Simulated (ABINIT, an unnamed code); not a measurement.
BaAlSiH (P3m1), treated twice.

```cif
data_structure
_symmetry_space_group_name_H-M 'P 1'
_symmetry_Int_Tables_number 1
_cell_length_a 4.3342
_cell_length_b 4.3342
_cell_length_c 5.2626
_cell_angle_alpha 90.000
_cell_angle_beta 90.000
_cell_angle_gamma 120.000
_cell_volume 85.62
loop_
_atom_site_label
_atom_site_type_symbol
_atom_site_fract_x
_atom_site_fract_y
_atom_site_fract_z
_atom_site_occupancy
Ba1 Ba 0.00000 0.00000 0.00044 1
Al2 Al 0.66667 0.33333 0.46525 1
Si3 Si 0.33333 0.66667 0.54231 1
H4 H 0.66667 0.33333 0.13491 1
```

The cell and positions are those that the Materials Project relaxed with its own functionals (PBE, PBE+U or r2SCAN), kept fixed. Spin-orbit coupling is left out unless a run names it.

The first (ABINIT, G0W0 on LDA, norm-conserving files, 3×3×2 mesh, 88 bands, screening to 114.3 eV, Godby-Needs plasmon pole) moved the gap on the mesh from 1.07 eV to 1.46 eV.

What gap does the second give (unnamed code, G0W0 on LDA, PAW, 3×3×2 mesh, 88 bands, screening to 114.29 eV, contour deformation)?

1.48 eV, that is +0.02 eV from the first. These two treatments agree here; that need not hold for other pole counts or grids.

In the G0W0 run levels were corrected at 3 k points alone, so a gap called «on the mesh» is the least over those, and an edge elsewhere would be missed.

A denser mesh or path gives a starting gap of 0.66 eV: the GW mesh misses a band edge, so its gaps are not the fundamental one.

Measured cost of this study's runs, whether or not they are used above (LDA, BaAlSiH, 4 atoms), on shared hosts:

| program | run | k-mesh | cutoff | bands | empty bands | screening cutoff | frequencies | hardware | wall time |
| --- | --- | --- | --- | --- | --- | --- | --- | --- | --- |
| unnamed code | G0W0 | 3×3×2 | 420 eV | – | 79 | 114.3 eV | contour deformation | 4 threads of Intel Xeon Platinum 8488C (Sapphire Rapids) | 2.4 s |

Each time is that of one step. Some steps read the files of earlier runs, which need not all be listed here.

[Paths, hosts, dates, memory and timing lines, banners, echoed tables and standing remarks are left out of the program output.]

[Logs are printed without paths, hosts, clocks, repeated set-up lines and the standing remarks that a program may print on its own settings, such as how far it seeks lower states.]

[Runs of the session that timed out or met a known fault of the program may be left out.]

[Hosts, paths, dates, database ids (printed as entryN), source tags and the programs' standing remarks are cut or masked in the printed files.]

[G0W0 gaps are taken among the corrected bands and points alone; a level outside them can change the order at an edge.]

[Where the unnamed code stands beside ABINIT at settings called matched, ABINIT's density can come from a denser mesh and the files from another edition; pairs whose starting gaps differed by over 0.03 eV were left out, so agreement reads better than it is.]
